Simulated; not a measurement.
**GaP (F-43m) under biaxial strain in the (111) plane**

Aim: how do the optical modes of GaP (F-43m) shift and split under this strain?

Calculated with an electronic-structure code; DFT PBE, scalar-relativistic, plane waves, PAW; PAW set soft_1.

**1. The structure**

It takes space group F-43m (No. 216, cubic). The conventional cell has a = 5.451 Å, b = 5.451 Å, c = 5.451 Å, α = 90.00°, β = 90.00°, γ = 90.00°. P has 4 Ga at 2.36 Å nearest. Nearest to Ga lie 4 P at 2.36 Å. Farther neighbours are not listed.

**2. Bringing the structure to rest**

Harmonic phonons are second derivatives at a point where the forces vanish, and they are wanted at zero stress, so atoms and cell are relaxed first.

input.yaml

```yaml
crystal:
  lattice:
    - [0.0, 2.72525, 2.72525]
    - [2.72525, 0.0, 2.72525]
    - [2.72525, 2.72525, 0.0]
  atoms:
    - { symbol: P, position: [0.75, 0.75, 0.75] }
    - { symbol: Ga, position: [0.0, 0.0, 0.0] }
kpoints:
  mp_grid: { grid: [8, 8, 8] }
hamiltonian:
  xc: pbe
  pseudopotentials: { kind: paw, paw: { folder: soft_1 } }
scf:
  occupations: { method: gaussian, width: 0.02 }
output:
  forces: true
  stress: true
  eigenvalues: true
  write_density: true
  write_potential: true
  elf: true
  volumetric_format: npy
relax:
  adjacent_minimum: "off"
  f_tol: 0.005
  max_steps: 80
  cell: { stress_tol: 0.05 }
```

Run with:

```
dft run input.yaml --threads 4 --pin off --max-ram 10240MiB --backend cpu --events-out ev --progress --plain --runs-dir out
```

Numbers of over 12 decimals in the logs are rounded to 6 here.

Log:

```text
Engine: dft, aarch64-unknown-linux-gnu
Pseudopotentials: kind: paw
Pseudopotential: P, paw, valence charge 5, recommended cutoff 420 eV (normal), soft_1/P.paw
Pseudopotential: Ga, paw, valence charge 13, recommended cutoff 420 eV (normal), soft_1/Ga.paw
Functional definition: PBE
  parameter kappa = 0.804
  parameter beta = 0.066725
  exchange = pbe_x(kappa = kappa, mu = beta*pi^2/3)
  correlation = pbe_c(beta = beta)
Crystal: 2 atoms, lattice volume = 40.481 Å³
Basis set: ecut = 420 eV, 749 PW (Γ), exchange–correlation on 54×54×54 points (8 copies of the dense FFT grid, shifted against one another)
Bands: 13, of which v1, the nominal top of the filled ones, is band 9 counted from 1 (8 counted from 0)
Symmetry: 24 space group operations
Space group: F-43m (ITA 216), of the structure as read, at distance tolerance 3.4e-5 Å
k-points: 29 of 512 (time reversal used)
Non-local potential: P, projectors of the file, l = 0: 2, l = 1: 2, l = 2: 1
Non-local potential: Ga, projectors of the file, l = 0: 2, l = 1: 2, l = 2: 3, l = 3: 1
PAW form: soft (Blöchl's): semilocal exchange-correlation on the pseudo side does not see the compensation charge
PAW one-centre angular grid: P, 110 points (default); XC on 64 Gauss nodes
PAW one-centre angular grid: Ga, 590 points (default); XC on 64 Gauss nodes
Initial density: superposition of atomic densities (chi_scale 0.1, normalization cell, long waves kept (reshape's long-wave potential 0.00 eV rms))
Initial wavefunctions: pseudopotential atomic-orbital guess
Functional: x = pbe(κ = 0.804, μ = 0.219515), c = pbe(β = 0.066725)
SCF iter   1: F=—  HF=-4539.700814 eV  |F-HF|=—  |Δ(HF+E_count)|=         —  Δρ=4.64e-2  dr2=7.02e-1  ethr=3.10e-3  ⟨swp⟩=6.3  Hψ=2614  notcnv=0
preconditioner: auto → none  [insulator: Δε(μ)=1.933 eV  Ē_g=15.339 eV  σ=0.020 eV  W_gap=1.00  n_scr=14 (ndim 8)  ℏωp=24.8 eV  f_vac=0.000  D(μ)=0.00/eV (n_scr^D=0)  ε∞_Penn≈3.6]
SCF iter   2: F=—  HF=-4539.559817 eV  |F-HF|=—  |Δ(HF+E_count)|=   1.41e-1  Δρ=2.17e-2  dr2=1.03e-1  ethr=3.10e-3  ⟨swp⟩=2.2  Hψ=763  notcnv=0
SCF iter   3: F=—  HF=-4539.556476 eV  |F-HF|=—  |Δ(HF+E_count)|=   3.34e-3  Δρ=5.67e-3  dr2=1.24e-2  ethr=5.70e-4  ⟨swp⟩=3.0  Hψ=755  notcnv=0
SCF iter   4: F=—  HF=-4539.553279 eV  |F-HF|=—  |Δ(HF+E_count)|=   3.20e-3  Δρ=2.21e-3  dr2=8.03e-4  ethr=6.91e-5  ⟨swp⟩=2.7  Hψ=782  notcnv=0
SCF iter   5: F=—  HF=-4539.552873 eV  |F-HF|=—  |Δ(HF+E_count)|=   4.06e-4  Δρ=4.58e-4  dr2=3.42e-5  ethr=4.46e-6  ⟨swp⟩=2.0  Hψ=748  notcnv=0
SCF iter   6: F=—  HF=-4539.552887 eV  |F-HF|=—  |Δ(HF+E_count)|=   1.42e-5  Δρ=4.03e-5  dr2=2.95e-7  ethr=1.90e-7  ⟨swp⟩=2.7  Hψ=605  notcnv=0
SCF iter   7: F=-4539.552887 eV  HF=-4539.552887 eV  |F-HF|=1.67e-8  |Δ(HF+E_count)|=   8.55e-8  Δρ=5.34e-6  dr2=8.82e-9  ethr=5.56e-10  ⟨swp⟩=11.0  Hψ=3000  notcnv=0
SCF 1 converged in 7 iterations: F = -4539.552887 eV  dr2 = 8.82e-9
  greatest PAW one-centre occupation: 0.994 electrons in one spin orbital (limit 2), on the Ga atom at site 1 (counted from 0), in its partial waves of l = 2
relax step   1: F+E_penalty+E_count = -4539.55288699 eV  Δ(F+E_penalty+E_count) = +0.000e0 eV  max|allowed force component| = 1.399e-16 eV/Å  Δτ_max = 0.0000 Å  P = +2.528 GPa  Ω = 40.481 Å³  (7 SCF iters, dr2 threshold 1.00e-7 eV, accepted)
Crystal: 2 atoms, lattice volume = 41.340 Å³
Basis set: ecut = 420 eV, 869 PW (Γ), exchange–correlation on 54×54×54 points (8 copies of the dense FFT grid, shifted against one another)
Initial density: handed on by an earlier stage of this run
Initial wavefunctions: those handed on with the density
iter 1 solved again at ethr=3.11e-6 eV; its pass at ethr=3.10e-3 eV (dr2=5.59e-4 eV) is discarded
SCF iter   1: F=—  HF=-4539.561560 eV  |F-HF|=—  |Δ(HF+E_count)|=         —  Δρ=1.05e-3  dr2=6.25e-4  ethr=3.11e-6  ⟨swp⟩=2.0  Hψ=2832  notcnv=0
preconditioner: auto → none  [insulator: Δε(μ)=1.604 eV  Ē_g=15.413 eV  σ=0.020 eV  W_gap=1.00  n_scr=14 (ndim 8)  ℏωp=24.5 eV  f_vac=0.013  D(μ)=0.00/eV (n_scr^D=0)  ε∞_Penn≈3.5]
SCF iter   2: F=—  HF=-4539.561460 eV  |F-HF|=—  |Δ(HF+E_count)|=   1.00e-4  Δρ=4.11e-4  dr2=7.23e-5  ethr=3.11e-6  ⟨swp⟩=2.0  Hψ=476  notcnv=0
SCF iter   3: F=—  HF=-4539.561467 eV  |F-HF|=—  |Δ(HF+E_count)|=   6.93e-6  Δρ=1.28e-4  dr2=6.97e-6  ethr=4.02e-7  ⟨swp⟩=2.6  Hψ=568  notcnv=0
SCF iter   4: F=—  HF=-4539.561469 eV  |F-HF|=—  |Δ(HF+E_count)|=   2.41e-6  Δρ=4.34e-5  dr2=5.23e-7  ethr=3.87e-8  ⟨swp⟩=2.0  Hψ=638  notcnv=0
SCF iter   5: F=-4539.561469 eV  HF=-4539.561469 eV  |F-HF|=8.36e-8  |Δ(HF+E_count)|=   6.78e-8  Δρ=1.50e-5  dr2=6.29e-8  ethr=1.11e-9  ⟨swp⟩=11.5  Hψ=3196  notcnv=0
SCF 2 converged in 5 iterations: F = -4539.561469 eV  dr2 = 6.29e-8
relax step   2: F+E_penalty+E_count = -4539.56146938 eV  Δ(F+E_penalty+E_count) = -8.582e-3 eV  max|allowed force component| = 5.378e-17 eV/Å  Δτ_max = 0.0000 Å  P = +0.760 GPa  Ω = 41.340 Å³  energy of the carried Pulay correction = -1.458e-4 eV  (5 SCF iters, dr2 threshold 2.00e-7 eV, accepted)
Crystal: 2 atoms, lattice volume = 41.721 Å³
iter 1 solved again at ethr=5.87e-7 eV; its pass at ethr=3.10e-3 eV (dr2=1.06e-4 eV) is discarded
SCF iter   1: F=—  HF=-4539.562367 eV  |F-HF|=—  |Δ(HF+E_count)|=         —  Δρ=4.53e-4  dr2=1.17e-4  ethr=5.87e-7  ⟨swp⟩=2.7  Hψ=2758  notcnv=0
preconditioner: auto → none  [insulator: Δε(μ)=1.581 eV  Ē_g=15.376 eV  σ=0.020 eV  W_gap=1.00  n_scr=14 (ndim 8)  ℏωp=24.4 eV  f_vac=0.011  D(μ)=0.00/eV (n_scr^D=0)  ε∞_Penn≈3.5]
SCF iter   2: F=—  HF=-4539.562345 eV  |F-HF|=—  |Δ(HF+E_count)|=   2.20e-5  Δρ=1.80e-4  dr2=1.39e-5  ethr=5.87e-7  ⟨swp⟩=2.0  Hψ=476  notcnv=0
SCF iter   3: F=—  HF=-4539.562348 eV  |F-HF|=—  |Δ(HF+E_count)|=   3.20e-6  Δρ=5.51e-5  dr2=1.33e-6  ethr=7.73e-8  ⟨swp⟩=2.4  Hψ=533  notcnv=0
SCF iter   4: F=-4539.562348 eV  HF=-4539.562349 eV  |F-HF|=9.69e-8  |Δ(HF+E_count)|=   6.20e-7  Δρ=1.75e-5  dr2=8.69e-8  ethr=1.11e-9  ⟨swp⟩=12.1  Hψ=3270  notcnv=0
SCF 3 converged in 4 iterations: F = -4539.562348 eV  dr2 = 8.69e-8
relax step   3: F+E_penalty+E_count = -4539.56234841 eV  Δ(F+E_penalty+E_count) = -8.790e-4 eV  max|allowed force component| = 4.510e-17 eV/Å  Δτ_max = 0.0000 Å  P = +0.039 GPa  Ω = 41.721 Å³  energy of the carried Pulay correction = -2.094e-4 eV  (4 SCF iters, dr2 threshold 2.00e-7 eV, accepted)
Initial wavefunctions: pseudopotential atomic-orbital guess (no wavefunctions were taken with the density)
iter 1 solved again at ethr=1.24e-6 eV; its pass at ethr=3.10e-3 eV (dr2=2.24e-4 eV) is discarded
SCF iter   1: F=—  HF=-4539.561802 eV  |F-HF|=—  |Δ(HF+E_count)|=         —  Δρ=2.83e-4  dr2=7.97e-7  ethr=1.24e-6  ⟨swp⟩=2.8  Hψ=3583  notcnv=0
eigensolver tolerance schedule: the retry pair's looser diagonalisation over-reported the residual by 279.95 of it (diagonalisation noise at 0.13 of the residual, at the tolerance the schedule requests for it); recorded, not acted on — ethr = c·dr2/N_el stays at c = 1.0e-1
preconditioner: auto → none  [insulator: Δε(μ)=1.582 eV  Ē_g=15.378 eV  σ=0.020 eV  W_gap=1.00  n_scr=14 (ndim 8)  ℏωp=24.4 eV  f_vac=0.011  D(μ)=0.00/eV (n_scr^D=0)  ε∞_Penn≈3.5]
SCF iter   2: F=—  HF=-4539.562372 eV  |F-HF|=—  |Δ(HF+E_count)|=   5.70e-4  Δρ=1.46e-4  dr2=4.53e-7  ethr=4.43e-9  ⟨swp⟩=2.5  Hψ=658  notcnv=0
SCF iter   3: F=—  HF=-4539.562530 eV  |F-HF|=—  |Δ(HF+E_count)|=   1.58e-4  Δρ=5.25e-5  dr2=5.39e-8  ethr=2.52e-9  ⟨swp⟩=2.0  Hψ=617  notcnv=0
SCF iter   4: F=—  HF=-4539.562554 eV  |F-HF|=—  |Δ(HF+E_count)|=   2.42e-5  Δρ=3.29e-6  dr2=1.28e-9  ethr=2.99e-10  ⟨swp⟩=2.0  Hψ=638  notcnv=0
SCF iter   5: F=—  HF=-4539.562554 eV  |F-HF|=—  |Δ(HF+E_count)|=   6.85e-8  Δρ=4.48e-7  dr2=6.80e-11  ethr=7.14e-12  ⟨swp⟩=2.0  Hψ=630  notcnv=0
SCF iter   6: F=-4539.562554 eV  HF=-4539.562554 eV  |F-HF|=1.23e-10  |Δ(HF+E_count)|=  1.24e-10  Δρ=1.80e-7  dr2=9.47e-12  ethr=1.00e-12  ⟨swp⟩=7.2  Hψ=1860  notcnv=0
SCF 4 converged in 6 iterations: F = -4539.562554 eV  dr2 = 9.47e-12
relax step   4: F+E_penalty+E_count = -4539.56255431 eV  Δ(F+E_penalty+E_count) = -2.059e-4 eV  max|allowed force component| = 6.303e-17 eV/Å  Δτ_max = 0.0000 Å  P = +0.039 GPa  Ω = 41.721 Å³  stress off target by 3.93e-2 GPa  SCF on the basis re-selected at this cell (its energy is not comparable with the rows above)  (6 SCF iters)
basis re-selected at this cell: Δ(F+E_penalty+E_count) = -2.059e-4 eV, ΔP = +0.000 GPa vs the last step (what re-selecting the basis moved, of the pressure what is left beyond the Pulay correction that the steps carried, after the strain that the cell walked since its last selection, with what the two solves' SCF thresholds leave and, on support functions, any second-order correction that the steps lacked; it is no m [...]
SCF converged after 6 iterations
Free energy (F): -4539.562554 eV
Harris-Foulkes:  -4539.562554 eV  (|F-HF|=1.23e-10)
Internal energy: -4539.562554 eV  (E = F + TS)
E sigma→0 (E₀):  -4539.562554 eV
Fermi energy:    7.489109 eV
--- Per-component energies (eV) ---
  E_band       = -63.934520
  E_kinetic    = 179.906204
  E_local      = -1695.860175  (includes V_loc(G=0)·N_el)
  E_nonlocal   = -60.228231
  E_hartree    = 1022.272569
  E_xc         = -135.916168
  E_vxc        = -116.597841  (∫ρ·V_xc dr)
  E_paw        = -2550.224697  (= ΣΔE_a)
  E_vpaw       = -415.699399  (= ΣTr[D̂ρ^β])
  E_aug_tail   = -0.000248  (compensation charges beyond the density's cutoff)
  E_ewald      = -1299.511809
  E_smearing   = -0.000000  (= −TS)
  E_closure    = 0.000000  (closes the sum)
  Σ components = -4539.562554   (vs F -4539.562554, Δ=0.00e0)
--- Forces (eV/Å), atoms counted from 1 ---
  atom   1  P      0.00000000    -0.00000000    -0.00000000
  atom   2  Ga    -0.00000000    -0.00000000    -0.00000000
  max |Σ_I F_I| component: 1.14e-16 eV/Å
--- Stress (GPa, compression-positive) ---
        0.039301       0.000000       0.000000
        0.000000       0.039301       0.000000
        0.000000       0.000000       0.039301
  P = ⅓ Tr σ = 0.0393 GPa (0.393 kbar)
--- Band table (eV; the first three rows and the last of 29) ---
  k-point 0: bands = [... 5 lower, -5.5706, 6.6981, 6.6981, 6.6981, 8.2799, 10.5906, 10.5906, 10.5906]
  k-point 1: bands = [... 5 lower, -5.3760, 5.0737, 6.4793, 6.4793, 8.9831, 10.9267, 10.9267, 11.1017]
  k-point 2: bands = [... 5 lower, -4.8252, 2.8889, 6.0637, 6.0637, 8.7509, 11.4228, 11.4228, 12.8929]
  k-point 28: bands = [... 5 lower, -2.6606, 0.2806, 3.2642, 3.4218, 11.3924, 11.4301, 12.7121, 12.8497]
--- Relaxed structure (3 steps of the walk, 3 accepted, 1 SCFs on fresh bases) ---
  F+E_penalty+E_count = -4539.56255431 eV   max|allowed force component| = 6.303e-17 eV/Å   (the final SCF, on the basis selected at the relaxed cell)
  cell:  # Å, volume = 41.7206 Å³
    - [0, 2.752792, 2.752792]
    - [2.752792, 0, 2.752792]
    - [2.752792, 2.752792, 0]
  atoms:
    - { symbol: P, position: [0.750000, 0.750000, 0.750000] }
    - { symbol: Ga, position: [0, 0, 0] }
```

Elapsed: 2.6 s, on 4 threads of Arm Neoverse V1, shared host; peak memory 0.32 GiB.

The steps of the relaxation:

```
step  energy less that of the first step (eV)  largest force component (eV/Å)  pressure (GPa)  volume (Å³)
   1                                   0.0000                          0.0000            2.53        40.48
   2                                  -0.0086                          0.0000            0.76        41.34
   3                                  -0.0095                          0.0000            0.04        41.72
  4*                                  -0.0097                          0.0000            0.04        41.72
```

Relaxation steps marked * repeat the geometry before them on a plane-wave basis chosen anew for their cell, so energy and pressure can jump there.

The run keeps the 24 symmetry operations that it works with, so distortions that break them were not tested.

```
conventional cell, symmetrised  before  after  change
                         a (Å)   5.451  5.506  +1.0 %
                         b (Å)   5.451  5.506  +1.0 %
                         c (Å)   5.451  5.506  +1.0 %
              volume (Å³/atom)   20.24  20.86  +3.1 %
```

Final coordinates:

```xyz
2
Lattice="0.0000 2.7528 2.7528 2.7528 0.0000 2.7528 2.7528 2.7528 0.0000" Properties=species:S:1:pos:R:3 pbc="T T T"
P     4.1292    4.1292    4.1292
Ga    0.0000    0.0000    0.0000
```

This step gave:

```
pressure          : 0.03930 GPa
gap on the k-mesh : 1.582 eV
volume per atom   : 20.86 Å³
```

Valence density in the ac plane of a cell with a along [110], b along [-110] and c along [001] of the cube at fractional y = 0.000, with atoms of P and Ga within 0.2 Å of it. It is the smooth field of the valence electrons, not physical close to the nuclei.

Values in e/Å³, 8 rows by 16 columns, each cell a mean:
```
10  1  0  0  0  0  0  6 10  1  0  0  0  0  0  6
 0  0  0  0  0  0  0  0  0  0  0  0  0  0  0  0
 0  0  0  0  0  0  0  0  0  0  0  0  0  0  0  0
 0  0  0  0  0  0  0  0  0  0  0  0  0  0  0  0
 0  0  0  0  0  0  0  0  0  0  0  0  0  0  0  0
 0  0  1  0  0  1  0  0  0  0  1  0  0  1  0  0
 0  0  1  1  1  1  0  0  0  0  1  1  1  1  0  0
18  2  0  0  0  0  1 10 18  2  0  0  0  0  1 10
```
Columns run along a (7.8 Å), rows up along c (5.5 Å), edges of the conventional cell, whose origin can differ from the input's. Atoms in or near the plane, at fractional coordinates: P at (0.75, 0.25), P at (0.25, 0.25), Ga at (0.50, 0.00), Ga at (0.00, 0.00).

Electrostatic potential energy in the ac plane of a cell with a along [110], b along [-110] and c along [001] of the cube at fractional y = 0.000, with atoms of P and Ga within 0.2 Å of it. With pseudopotentials it is smooth inside the atoms' cores, unlike the true potential.

Ten even steps from '0' (-41 eV) to '9' (29 eV), each cell a mean:
```
9856777656998567776569
7556777765675567777656
5667777766556677777665
6777777777667777777776
7777777777777777777777
7777777777777777777777
7777777777777777777777
7777766777777777667777
7776555677777765556777
7765211467777652114677
7764000256777640002567
6664000256666640002566
5565211465555652114655
8756555655887565556558
9956666657999566666579
```
Columns run along a (7.8 Å; values clipped at the 3rd and 97th percentile), rows up along c (5.5 Å), edges of the conventional cell, whose origin can differ from the input's. Atoms in or near the plane, at fractional coordinates: P at (0.75, 0.25), P at (0.25, 0.25), Ga at (0.50, 0.00), Ga at (0.00, 0.00).

ELF in the ac plane of a cell with a along [110], b along [-110] and c along [001] of the cube at fractional y = 0.000, with atoms of P and Ga within 0.2 Å of it. It is the smooth field of the valence electrons, not physical close to the nuclei.

Ten even steps from '0' (0.01) to '9' (0.88), each cell a mean:
```
0123333321001233333210
1222100122112221001221
2221000012222210000122
2210000001222100000012
1000000000110000000001
0000000000000000000000
0000222100000002221000
0013566420000135664200
0136888742001368887420
0257756764102577567641
2478301686224783016862
2589502897325895028973
2379857995223798579952
0148989962101489899621
1025777631010257776310
```
Columns run along a (7.8 Å), rows up along c (5.5 Å), edges of the conventional cell, whose origin can differ from the input's. Atoms in or near the plane, at fractional coordinates: P at (0.75, 0.25), P at (0.25, 0.25), Ga at (0.50, 0.00), Ga at (0.00, 0.00).

In this step the volume went from 20.24 to 20.86 Å³/atom.

**3. Tight relaxation**

A first tight relaxation and response on 8×8×8 k points, not shown, drew a warning on the mesh, so the tight relaxation is repeated on 12×12×12 points.

input.yaml

```yaml
crystal:
  lattice:
    - [0.0, 2.7532599317, 2.7532599317]
    - [2.7532599317, 0.0, 2.7532599317]
    - [2.7532599317, 2.7532599317, 0.0]
  atoms:
    - { symbol: P, position: [0.75, 0.75, 0.75] }
    - { symbol: Ga, position: [0.0, 0.0, 0.0] }
kpoints:
  mp_grid: { grid: [12, 12, 12] }
hamiltonian:
  xc: pbe
  pseudopotentials: { kind: paw, paw: { folder: soft_1 } }
scf:
  occupations: { method: fixed }
output:
  forces: true
  stress: true
  eigenvalues: true
relax:
  adjacent_minimum: "off"
  f_tol: 0.001
  max_steps: 60
  cell: { stress_tol: 0.01 }
```

Log:

```text
[...]
Crystal: 2 atoms, lattice volume = 41.742 Å³
Basis set: ecut = 420 eV, 869 PW (Γ), exchange–correlation on 54×54×54 points (8 copies of the dense FFT grid, shifted against one another)
Bands: 13, of which v1, the nominal top of the filled ones, is band 9 counted from 1 (8 counted from 0)
Symmetry: 24 space group operations
[...]
k-points: 72 of 1728 (time reversal used)
[...]
k-point 71: bands = [... 5 lower, -2.6672, 0.2760, 3.2593, 3.4170, 11.3851, 11.4205, 12.7038, 12.8426]
--- Relaxed structure (1 steps of the walk, 1 accepted, 1 SCFs on fresh bases) ---
[...]
cell:  # Å, volume = 41.7418 Å³
    - [0.0, 2.7532599317, 2.7532599317]
    - [2.7532599317, 0.0, 2.7532599317]
    - [2.7532599317, 2.7532599317, 0.0]
  atoms:
    - { symbol: P, position: [0.750000, 0.750000, 0.750000] }
    - { symbol: Ga, position: [0.0, 0.0, 0.0] }
[key lines of the parts left out:]
SCF converged after 7 iterations
Free energy (F): -4539.564940 eV
Fermi energy:    6.690326 eV
P = ⅓ Tr σ = 0.0065 GPa (0.065 kbar)
```

Elapsed: 2.9 s, on 4 threads; peak memory 0.36 GiB; 11 s of CPU time.

Little changed from the start: no atom moved by 0.005 Å and no cell edge by 0.1 %.

Numbers from this step:

| Quantity | Value |
| --- | --- |
| pressure | 0.006546 GPa |
| gap on the k-mesh | 1.578 eV |
| volume per atom | 20.87 Å³ |

The forces vanish by symmetry and the pressure is 0.007 GPa, within the tolerances set. The cell now holds 20.87 Å³/atom.

(Continued in part 2 of 3.)

[Logs are printed without paths, hosts, clocks, repeated set-up lines and the standing remarks that a program may print on its own settings, such as how far it seeks lower states.]

[Hosts, paths, dates, database ids (printed as entryN), source tags and the programs' standing remarks are cut or masked in the printed files.]
